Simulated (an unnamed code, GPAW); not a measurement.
# Polarisability and absorbance of two-dimensional WSO (model structure), part 2 of 2

Aim: how much light one layer of WSO (model structure) absorbs, and at which energies. The structure is a model built here, which may or may not match a known phase. The cell is first relaxed with the unnamed code.

GPAW 26.7.0; DFT, LDA, plane-wave PAW (GPAW data sets), scalar-relativistic, RPA, optical limit.

So far: Starting point; Relaxation.

### 3. Ground state

The self-consistent density comes first; it also tells whether there is a gap, which decides the occupations and the need for a Drude term.

This step: DFT, LDA, plane-wave PAW (GPAW data sets), scalar-relativistic, ground state (GPAW 26.7.0).

The cell differs from the one that the last finished run ended in (c 29.470 → 19.130 Å).

gs.py

```python
from ase import Atoms
from ase.dft.bandgap import bandgap
from gpaw import GPAW, PW, FermiDirac

atoms = Atoms(['W', 'S', 'O'],
              cell=[[2.954275840789, 0.000000000000, 0.000000000000],
                    [1.477137920394, 2.558477927910, 0.000000000000],
                    [0.000000000000, 0.000000000000, 19.130357000000]],
              scaled_positions=[[0.333333333333, 0.333333333333, 0.512557018500],
                                [1.000000000000, 0.000000000000, 0.427658983000],
                                [1.000000000000, 0.000000000000, 0.572341017000]],
              pbc=[True, True, False])
atoms.calc = GPAW(mode=PW(400), xc='LDA', kpts={'size': (9, 9, 1), 'gamma': True},
                  occupations=FermiDirac(0.05), maxiter=150, txt='gs.txt')
print('energy (eV)', atoms.get_potential_energy())
print('Fermi level (eV)', atoms.calc.get_fermi_level())
print('valence electrons', atoms.calc.get_number_of_electrons())
print('gap (eV)', bandgap(atoms.calc, output=None)[0])
print('direct gap (eV)', bandgap(atoms.calc, direct=True, output=None)[0])
atoms.calc.write('gs.gpw')
```

Launch:

```
$ OMP_NUM_THREADS=1 python gs.py
```

Numbers of over 12 decimals in the logs are rounded to 6 here.

The log of the run:

```text
__  _  _
 | _ |_)|_||  |
 |__||  | ||/\| - 26.7.0

Versions:
  Python: 3.12.14
  ASE:    3.29.0
  Numpy:  2.5.5
  Scipy:  1.18.1
  Libxc:  7.0.0

Input parameters:
  mode=PW(ecut=400.0),
  kpts=MonkhorstPack(size=(9, 9, 1), gamma=True),
  maxiter=150,
  occupations=Occupations(name='fermi-dirac', width=0.05, fixmagmom=False),
  xc=XC(name='LDA')

Diagonalizing LCAO Hamiltonian
Converting LCAO to pw mode

          O
        W

          S

Atoms  # Å, Bohr magnetons
|   | symbol |        x |        y |         z |    initial magnetic moments |
| 0 |      W | 1.477138 | 0.852826 |  9.805399 | ( 0.0000,  0.0000,  0.0000) |
| 1 |      S | 2.954276 | 0.000000 |  8.181269 | ( 0.0000,  0.0000,  0.0000) |
| 2 |      O | 2.954276 | 0.000000 | 10.949088 | ( 0.0000,  0.0000,  0.0000) |

Unit cell  # Å
| periodic |        x |        y |         z |   lengths |    angles |
|      yes | 2.954276 | 0.000000 |  0.000000 |  2.954276 | 90.000000 |
|      yes | 1.477138 | 2.558478 |  0.000000 |  2.954276 | 90.000000 |
|       no | 0.000000 | 0.000000 | 19.130357 | 19.130357 | 60.000000 |

Number of symmetries: 6
Symmetry operations  # r_c * U_cc + t_c -> r_c
|   | kind |            matrix            |
| 0 |  E   |  1, 0, 0,  0, 1, 0,  0, 0, 1 |
| 1 |  σ   |  1,-1, 0,  0,-1, 0,  0, 0, 1 |
| 2 |  σ   |  0, 1, 0,  1, 0, 0,  0, 0, 1 |
| 3 |  C3  |  0,-1, 0,  1,-1, 0,  0, 0, 1 |
| 4 |  C3  | -1, 1, 0, -1, 0, 0,  0, 0, 1 |
| 5 |  σ   | -1, 0, 0, -1, 1, 0,  0, 0, 1 |

BZ-sampling:
  Number of BZ points: 81
  Number of IBZ points: 12

  Monkhorst-Pack size: [9, 9, 1]
  Monkhorst-Pack shift: [0, 0, 0]

K-points  # in reciprocal-cell coordinates
|     |                                coordinates |     weight |
|   0 | (  0.00000000,   0.00000000,   0.00000000) | 0.01234568 |
|   1 | (  0.11111111,   0.11111111,   0.00000000) | 0.07407407 |
|   2 | (  0.22222222,   0.11111111,   0.00000000) | 0.07407407 |
|   3 | (  0.22222222,   0.22222222,   0.00000000) | 0.07407407 |
|   4 | (  0.33333333,  -0.33333333,   0.00000000) | 0.02469136 |
|   5 | (  0.33333333,   0.22222222,   0.00000000) | 0.14814815 |
|   6 | (  0.33333333,   0.33333333,   0.00000000) | 0.07407407 |
|   7 | (  0.44444444,  -0.22222222,   0.00000000) | 0.14814815 |
|   8 | (  0.44444444,  -0.11111111,   0.00000000) | 0.07407407 |
|   9 | (  0.44444444,   0.22222222,   0.00000000) | 0.07407407 |
| ... |                                            |            |
|  11 | (  0.44444444,   0.44444444,   0.00000000) | 0.07407407 |

Plane wave coefficients: 2643
Cutoff: 400.0 eV

Spin-components: 1 (collinear spins)
Bands:           20
Projectors:      16
Spin-degeneracy: 2
Datatype:        complex128

Parallelization:
  kpt:    1
  domain: 1
  band:   1

Density:
  Valence electrons: 26.0
  Components: 1
  Grid points: [14 14 90]
  Charge: 0.0  # |e|

Potential:
  Grid points: [14 14 90]

species:
  W:
    name:    Tungsten
    id:
    Z:       74.0
    valence: 14
    core:    60
    charge:  0.0  # [|e|]
    compensation charges:
      type: gauss
      rc: 0.40  # [Å]
      lmax: 2
    cutoffs:
      filter: 2.36  # [Å]
      core: 3.02  # [Å]
    projectors
    | kind |    occ | energy [eV] | rcut [Å] |
    |   5s |  2.000 |     -79.053 |    1.344 |
    |   6s |  2.000 |      -5.886 |    1.344 |
    |   5p |  6.000 |     -43.417 |    1.355 |
    |   6p |  0.000 |      -1.469 |    1.355 |
    |   5d |  4.000 |      -4.693 |    1.228 |
    |    d |        |      22.518 |    1.228 |

    Using partial waves for W as LCAO basis

  S:
    name:    Sulfur
    id:
    Z:       16.0
    valence: 6
    core:    10
    charge:  0.0  # [|e|]
    compensation charges:
      type: gauss
      rc: 0.24  # [Å]
      lmax: 2
    cutoffs:
      filter: 1.77  # [Å]
      core: 1.66  # [Å]
    projectors
    | kind |    occ | energy [eV] | rcut [Å] |
    |   3s |  2.000 |     -17.278 |    0.974 |
    |   3p |  4.000 |      -7.106 |    0.979 |
    |    s |        |       9.933 |    0.974 |
    |    p |        |      20.105 |    0.979 |
    |    d |        |       0.000 |    0.900 |

    Using partial waves for S as LCAO basis

  O:
    name:    Oxygen
    id:
    Z:       8.0
    valence: 6
    core:    2
    charge:  0.0  # [|e|]
    compensation charges:
      type: gauss
      rc: 0.21  # [Å]
      lmax: 2
    cutoffs:
      filter: 1.17  # [Å]
      core: 0.83  # [Å]
    projectors
    | kind |    occ | energy [eV] | rcut [Å] |
    |   2s |  2.000 |     -23.752 |    0.688 |
    |   2p |  4.000 |      -9.195 |    0.598 |
    |    s |        |       3.459 |    0.688 |
    |    p |        |      18.016 |    0.598 |
    |    d |        |       0.000 |    0.619 |

    Using partial waves for O as LCAO basis

Reference energy: -451368.598226  # eV

eigensolver:
  PPCG
  Converge bands: occupied
  niter=2

density mixing:
  MSR1-Mixer
  Pratt-step length: 0.05
  Maximum mixing coefficient: 0.75
  Old densities: 10
  SVD Regularization: 0.005
  Good broyden scale: 1.0
  Trust region scale: 1.0
  Backstep threshold: 4.0
  History deletion threshold: 6.0
  Fourier metric: weight=20.0, sigma=0.015

occupation numbers:
  Fermi-Dirac:
    width: 0.0500  # eV

poisson solver:
  ecut: 3200.0  # eV

xc functional:
  name: None

convergence criteria:
- Maximum [total energy] change in last 3 cyles: 0.0005 eV / valence electron
- Maximum integral of absolute [dens]ity change: 0.0001 electrons / valence electron
- Maximum integral of absolute [eigenst]ate change: 4e-08 eV^2 / valence electron
maximum number of iterations: 150

SCF iterations
|iter     |      energy | eigst |  dens |
|iter:   1||  -26.851833 | +0.18 |       |
|iter:   2||  -26.515703 | -1.51 | -1.05 |
|iter:   3||  -25.733763 | -1.15 | -1.10 |
|iter:   4||  -25.787149 | -1.71 | -1.51 |
|iter:   5||  -25.662075 | -1.99 | -1.60 |
|iter:   6||  -25.648479 | -2.79 | -1.91 |
|iter:   7||  -25.646998 | -3.60 | -2.53 |
|iter:   8||  -25.646994c| -4.66 | -3.06 |
|iter:   9||  -25.646996c| -5.25 | -3.65 |
|iter:  10||  -25.646997c| -5.78 | -4.30c|
|iter:  11||  -25.646997c| -6.24 | -5.06c|
|iter:  12||  -25.646997c| -6.69 | -5.64c|
|iter:  13||  -25.646997c| -7.13 | -6.17c|
|iter:  14||  -25.646997c| -7.50c| -6.59c|

Converged in 14 steps
Energy contributions relative to reference atoms: (reference = -451368.598226)

Energy contributions:
  Kinetic:          14.380101
  Coulomb:         -14.676596
  Zero:             -0.141858
  External:          0.000000
  Xc:              -25.208643
  Entropy:          -0.000000
  Spinorbit:         0.000000
  ----------------------------
  Free energy:     -25.646997
  Extrapolated:    -25.646997

dipole moment: (-30.286342, -17.485828, -0.086912)  # |e|*Ang

Fermi level: -0.706
Eigenvalues  # (at kpt = [0.000, 0.000, 0.000])
| band index |      eig [eV] | occ [0-2] |
|          0 |       -76.099 |     2.000 |
|        ... |               |           |
|          5 |       -16.735 |     2.000 |
|          6 |        -9.185 |     2.000 |
|          7 |        -6.979 |     2.000 |
|          8 |        -6.979 |     2.000 |
|          9 |        -5.187 |     2.000 |
|         10 |        -3.712 |     2.000 |
|         11 |        -3.712 |     2.000 |
|         12 |        -1.526 |     2.000 |
|         13 |         0.978 |     0.000 |
|         14 |         0.978 |     0.000 |
|         15 |         1.561 |     0.000 |
|         16 |         1.561 |     0.000 |
|         17 |         2.400 |     0.000 |
|         18 |         3.398 |     0.000 |
|         19 |         4.311 |     0.000 |

Gap: 1.671 eV
Transition (v -> c):
  (s=0, k=0, n=12, [0.00, 0.00, 0.00]) -> (s=0, k=4, n=13, [0.33, -0.33, 0.00])
Direct/indirect transitions are different
Direct gap: 2.503 eV
Transition at: (s=0, k=0, n=12, [0.00, 0.00, 0.00])
vacuum-level: 4.304  # V

--- standard output ---
energy (eV) -25.646997
Fermi level (eV) -0.706190
valence electrons 26.0
gap (eV) 1.670899
direct gap (eV) 2.503030
```

This step gave:

| Item | Value |
| --- | --- |
| energy | -25.65 eV |
| Fermi energy | -0.7062 eV |
| gap on the k-mesh | 1.671 eV |
| direct gap on the mesh | 2.503 eV |
| electrons | 26 |

There is a gap, 1.67 eV on this mesh (points off the mesh can give less), so no carriers' term is needed.

### 4. Bands for the response

The response needs many more empty bands than the density does.

This step: DFT, LDA, plane-wave PAW (GPAW data sets), scalar-relativistic, bands at fixed density (GPAW 26.7.0).

nscf.py

```python
from ase.dft.bandgap import bandgap
from gpaw import GPAW, FermiDirac

calc = GPAW('gs.gpw').fixed_density(kpts={'size': (30, 30, 1), 'gamma': True}, nbands=49, convergence={'bands': 43},
                                    occupations=FermiDirac(0.001), txt='nscf.txt')
print('gap (eV)', bandgap(calc, output=None)[0])
print('direct gap (eV)', bandgap(calc, direct=True, output=None)[0])
print('top band over the Fermi level (eV)', min(calc.get_eigenvalues(kpt=k)[42] for k in range(len(calc.get_ibz_k_points()))) - calc.get_fermi_level())
calc.write('full.gpw', mode='all')
```

Launch:

```
$ OMP_NUM_THREADS=1 python nscf.py
```

The log of the run:

```text
Diagonalizing LCAO Hamiltonian
Converting LCAO to pw mode
convergence criteria:
- Maximum integral of absolute [eigenst]ate change: 4e-08 eV^2 / valence electron
maximum number of iterations: 150

SCF iterations
|iter     |      energy | eigst |  dens |
|iter:   1||             | +3.26 |       |
|iter:   2||             | +1.89 |       |
|iter:   3||             | +0.88 |       |
|iter:   4||             | -0.18 |       |
|iter:   5||             | -1.16 |       |
|iter:   6||             | -2.01 |       |
|iter:   7||             | -2.80 |       |
|iter:   8||             | -3.52 |       |
|iter:   9||             | -4.21 |       |
|iter:  10||             | -4.85 |       |
|iter:  11||             | -5.44 |       |
|iter:  12||             | -6.07 |       |
|iter:  13||             | -6.66 |       |
|iter:  14||             | -7.20 |       |
|iter:  15||             | -7.71c|       |
SCF steps: 15
  __  _  _
 | _ |_)|_||  |
 |__||  | ||/\| - 26.7.0

Versions:
  Python: 3.12.14
  ASE:    3.29.0
  Numpy:  2.5.5
  Scipy:  1.18.1
  Libxc:  7.0.0

Input parameters:
  mode=PW(ecut=400.0),
  convergence={'bands': 43},
  gpts=array([14, 14, 90]),
  kpts=MonkhorstPack(size=(30, 30, 1), gamma=True),
  maxiter=150,
  nbands=49,
  occupations=Occupations(name='fermi-dirac', width=0.001, fixmagmom=False),
  parallel={},
  xc=XC(name='LDA')

--- standard output ---
gap (eV) 1.670899
direct gap (eV) 2.476425
top band over the Fermi level (eV) 17.816796
```

Read-outs, printed or worked out from the files:

* direct gap on the mesh: 2.476 eV

### 5. Dielectric function, RPA

Transitions between filled and empty bands, summed over the zone, give the optical response, so mesh, band count and broadening shape it.

The induced potential is part of this response.

This step: DFT, LDA, plane-wave PAW (GPAW data sets), scalar-relativistic, RPA, optical limit (GPAW 26.7.0).

df.py

```python
from gpaw.response.df import DielectricFunction

df = DielectricFunction('full.gpw', frequencies={'type': 'nonlinear', 'domega0': 0.03, 'omega2': 8},
                        ecut=50,
                        eta=0.1,
                        nbands=43,
                        truncation='2D',
                        txt='df.txt')
for direction in ['x', 'z']:
    df.get_polarizability(xc='RPA', direction=direction, filename=f'df_{direction}.csv')
```

Launch:

```
$ OMP_NUM_THREADS=1 python df.py
```

The log of the run:

```text
Using integrator: PointIntegrator
NonLinearFrequencyDescriptor(from 0.000 to 100.485 eV, 541 points)
Nonperiodic BCs:  [False False  True]
Using integrator: PointIntegrator
NonLinearFrequencyDescriptor(from 0.000 to 100.485 eV, 541 points)
Nonperiodic BCs:  [False False  True]

Calculating chi0 body with:
    Ground state adapter containing:
    Number of spins: 1
    Number of kpoints: 900
    Number of irreducible kpoints: 91
    Number of completely occupied states: 13
    Number of partially occupied states: 13

    Linear response parametrization:
    q_c: [0.0, 0.0, 0.0]
    Number of frequency points: 541
    Planewave cutoff: 50.0
    Number of bands: 43
    Number of planewaves: 125
    Broadening (eta): 0.1

Integrating chi0 body.

Symmetries of q_c:
    Direct symmetries (Uq -> q): 6
    Indirect symmetries (TUq -> q): 6
In total 12 allowed symmetries.

91 groups of equivalent kpoints. 89.888889% reduction.

Integral kind: spectral function

Calculating chi0 optical extensions with:
    Ground state adapter containing:
    Number of spins: 1
    Number of kpoints: 900
    Number of irreducible kpoints: 91
    Number of completely occupied states: 13
    Number of partially occupied states: 13

    Linear response parametrization:
    Number of frequency points: 541
    Planewave cutoff: 50.0
    Number of bands: 43
    Number of planewaves: 125
    Broadening (eta): 0.1
Integrating chi0 head and wings.

Symmetries of q_c:
    Direct symmetries (Uq -> q): 6
    Indirect symmetries (TUq -> q): 6
In total 12 allowed symmetries.

91 groups of equivalent kpoints. 89.888889% reduction.

Integral kind: spectral function wings
```

Read-outs, printed or worked out from the files:

| Quantity | Value |
| --- | --- |
| static polarisability along x | 4.430 Å |
| strongest absorbance peak | 5.150 eV |
| peak absorbance | 22.15 % |

Some rows of df_x.csv (energy; Re and Im without local fields; Re and Im with them):

```text
0.000000, 4.682593, 0.000000, 4.430438, 0.000000
0.460735, 4.741428, 0.026145, 4.483201, 0.023412
0.943989, 4.946417, 0.061292, 4.666011, 0.054397
1.451455, 5.397804, 0.125637, 5.062727, 0.109168
1.984998, 6.456639, 0.325453, 5.960240, 0.267494
2.546682, 8.938530, 3.893324, 8.198571, 2.763329
3.138794, 4.745779, 6.181797, 5.618972, 5.525881
3.763875, 2.320270, 3.706539, 2.167736, 4.388013
4.424758, 4.357712, 6.843238, 4.232577, 7.263835
5.124608, 1.036324, 9.244473, 1.338918, 8.848890
5.866977, -0.337733, 4.148162, -0.510806, 4.044769
6.655862, -1.187712, 2.857510, -1.283192, 2.827739
7.495775, -0.107474, 2.578307, -0.158967, 2.375281
8.391833, -0.461780, 2.320051, -0.585698, 2.217559
9.349861, -1.392650, 2.574504, -1.329515, 2.484464
10.376517, -1.246496, 1.881510, -1.016924, 1.651331
11.479449, -0.965699, 1.241490, -0.991475, 1.173552
12.667487, -1.355586, 1.165588, -1.146171, 1.049292
13.950874, -0.755613, 0.800043, -0.673463, 0.679921
```

The absorbance of the free sheet, E ∥ x has structure finer than the step of the table below, so its rows give means over 0.5 eV, whole bins alone (the curve runs from 0 to 15.0 eV). Peaks (eV: height): 3.47: 12.7, 4.47: 17.1, 5.17: 22.1, 9.02: 14.6.

Values under the direct gap are tails of Lorentzian lines. The absorbance of the free sheet, E ∥ x by photon energy; means over each step:

photon energy (eV), absorbance of the free sheet, E ∥ x (%) and a bar:
```
      0.5        0.0 
      1.0        0.0 
      1.5        0.1 
      2.0        0.4 #
      2.5        3.6 ######
      3.0        8.8 ##############
      3.5       11.4 ###################
      4.0        8.4 ##############
      4.5       14.9 #########################
      5.0       18.3 ##############################
      5.5       15.7 ##########################
      6.0       14.1 #######################
      6.5       12.5 #####################
      7.0        9.7 ################
      7.5       10.4 #################
      8.0       12.2 ####################
      8.5       11.8 ###################
      9.0       13.8 #######################
      9.5       11.5 ###################
     10.0        9.4 ###############
     10.5        9.7 ################
     11.0        8.7 ##############
     11.5        8.1 #############
     12.0        8.6 ##############
     12.5        8.1 #############
     13.0        6.4 ###########
     13.5        5.0 ########
     14.0        5.8 ##########
     14.5        5.7 #########
```

The Im polarisability per area has structure finer than the step of the table below, so its rows give means over 0.5 eV, whole bins alone (the curve runs from 0 to 15.0 eV). Peaks (eV: height): E ∥ x 3.47: 6.63, 4.47: 7.35, 5.12: 8.85; E ∥ z 5.17: 0.0368, 10.45: 0.0834, 13.60: 0.143.

Values under the direct gap are tails of Lorentzian lines. Table of Im polarisability per area by photon energy; means over each step:

| photon energy (eV) | E ∥ x (Å) | E ∥ z (Å) |
| --- | --- | --- |
| 0.5 | 0.0259 | 9.9e-5 |
| 1.0 | 0.0598 | 2.0e-4 |
| 1.5 | 0.120 | 3.3e-4 |
| 2.0 | 0.305 | 5.1e-4 |
| 2.5 | 2.33 | 0.00135 |
| 3.0 | 5.05 | 0.00212 |
| 3.5 | 5.85 | 0.00395 |
| 4.0 | 3.62 | 0.00700 |
| 4.5 | 6.21 | 0.00860 |
| 5.0 | 7.15 | 0.0235 |
| 5.5 | 5.42 | 0.0226 |
| 6.0 | 4.31 | 0.0211 |
| 6.5 | 3.49 | 0.0211 |
| 7.0 | 2.43 | 0.0212 |
| 7.5 | 2.42 | 0.0292 |
| 8.0 | 2.74 | 0.0402 |
| 8.5 | 2.47 | 0.0484 |
| 9.0 | 2.81 | 0.0538 |
| 9.5 | 2.17 | 0.0562 |
| 10.0 | 1.64 | 0.0689 |
| 10.5 | 1.62 | 0.0800 |
| 11.0 | 1.37 | 0.0751 |
| 11.5 | 1.20 | 0.0558 |
| 12.0 | 1.24 | 0.0604 |
| 12.5 | 1.11 | 0.0887 |
| 13.0 | 0.837 | 0.109 |
| 13.5 | 0.617 | 0.135 |
| 14.0 | 0.698 | 0.129 |
| 14.5 | 0.659 | 0.123 |

Table of Re polarisability per area by photon energy:

| photon energy (eV) | E ∥ x (Å) | E ∥ z (Å) |
| --- | --- | --- |
| 0.0 | 4.43 | 0.308 |
| 0.5 | 4.49 | 0.309 |
| 1.0 | 4.70 | 0.309 |
| 1.5 | 5.12 | 0.311 |
| 2.0 | 6.00 | 0.313 |
| 2.5 | 8.22 | 0.316 |
| 3.0 | 6.26 | 0.318 |
| 3.5 | 3.22 | 0.323 |
| 4.0 | 3.12 | 0.324 |
| 4.5 | 2.88 | 0.330 |
| 5.0 | 3.28 | 0.346 |
| 5.5 | -1.54 | 0.323 |
| 6.0 | -0.429 | 0.335 |
| 6.5 | -1.88 | 0.336 |
| 7.0 | -1.14 | 0.344 |
| 7.5 | -0.158 | 0.356 |
| 8.0 | -0.537 | 0.358 |
| 8.5 | -0.277 | 0.364 |
| 9.0 | -0.963 | 0.357 |
| 9.5 | -1.62 | 0.366 |
| 10.0 | -1.23 | 0.370 |
| 10.5 | -1.11 | 0.356 |
| 11.0 | -1.20 | 0.358 |
| 11.5 | -0.980 | 0.359 |
| 12.0 | -1.06 | 0.389 |
| 12.5 | -1.07 | 0.411 |
| 13.0 | -1.18 | 0.412 |
| 13.5 | -0.902 | 0.404 |
| 14.0 | -0.681 | 0.375 |
| 14.5 | -0.785 | 0.388 |

### 6. What came out

| Quantity | Value |
| --- | --- |
| static polarisability along x | 4.43 Å |
| strongest absorbance peak | 5.15 eV |
| peak absorbance | 22.1 % |

In words: At this level (LDA, RPA) the WSO sheet has a static in-plane polarisability of 4.43 Å and absorbs 0.8 % of green light at normal incidence. In the base run the highest peak of the absorbance is 22.1 % of normally incident light, at 5.15 eV (E ∥ x, up to 15 eV). On the mesh the gap is 1.67 eV and the least direct gap 2.48 eV, so on this mesh the band edges lie at different points. Excitons and phonon-assisted transitions are missing; LDA gaps are as a rule too small, which pulls the onset down and the polarisability up. Spin-orbit coupling is left out although heavy atoms are present. The sum runs over mesh points, so small or evenly spaced maxima can still be ripples of the mesh. GPAW gives the polarisability directly, with the Coulomb interaction cut off across the sheet. In this version of GPAW the matrix elements of the optical limit are incomplete, which can lower ε − 1 by up to a tenth where first-row anions or d states rule, and shift it by more in d metals.

[Machine, clock and banner lines and Python warnings are left out of the logs.]

[Logs are printed without paths, hosts, clocks, repeated set-up lines and the standing remarks that a program may print on its own settings, such as how far it seeks lower states.]

[Hosts, paths, dates, database ids (printed as entryN), source tags and the programs' standing remarks are cut or masked in the printed files.]
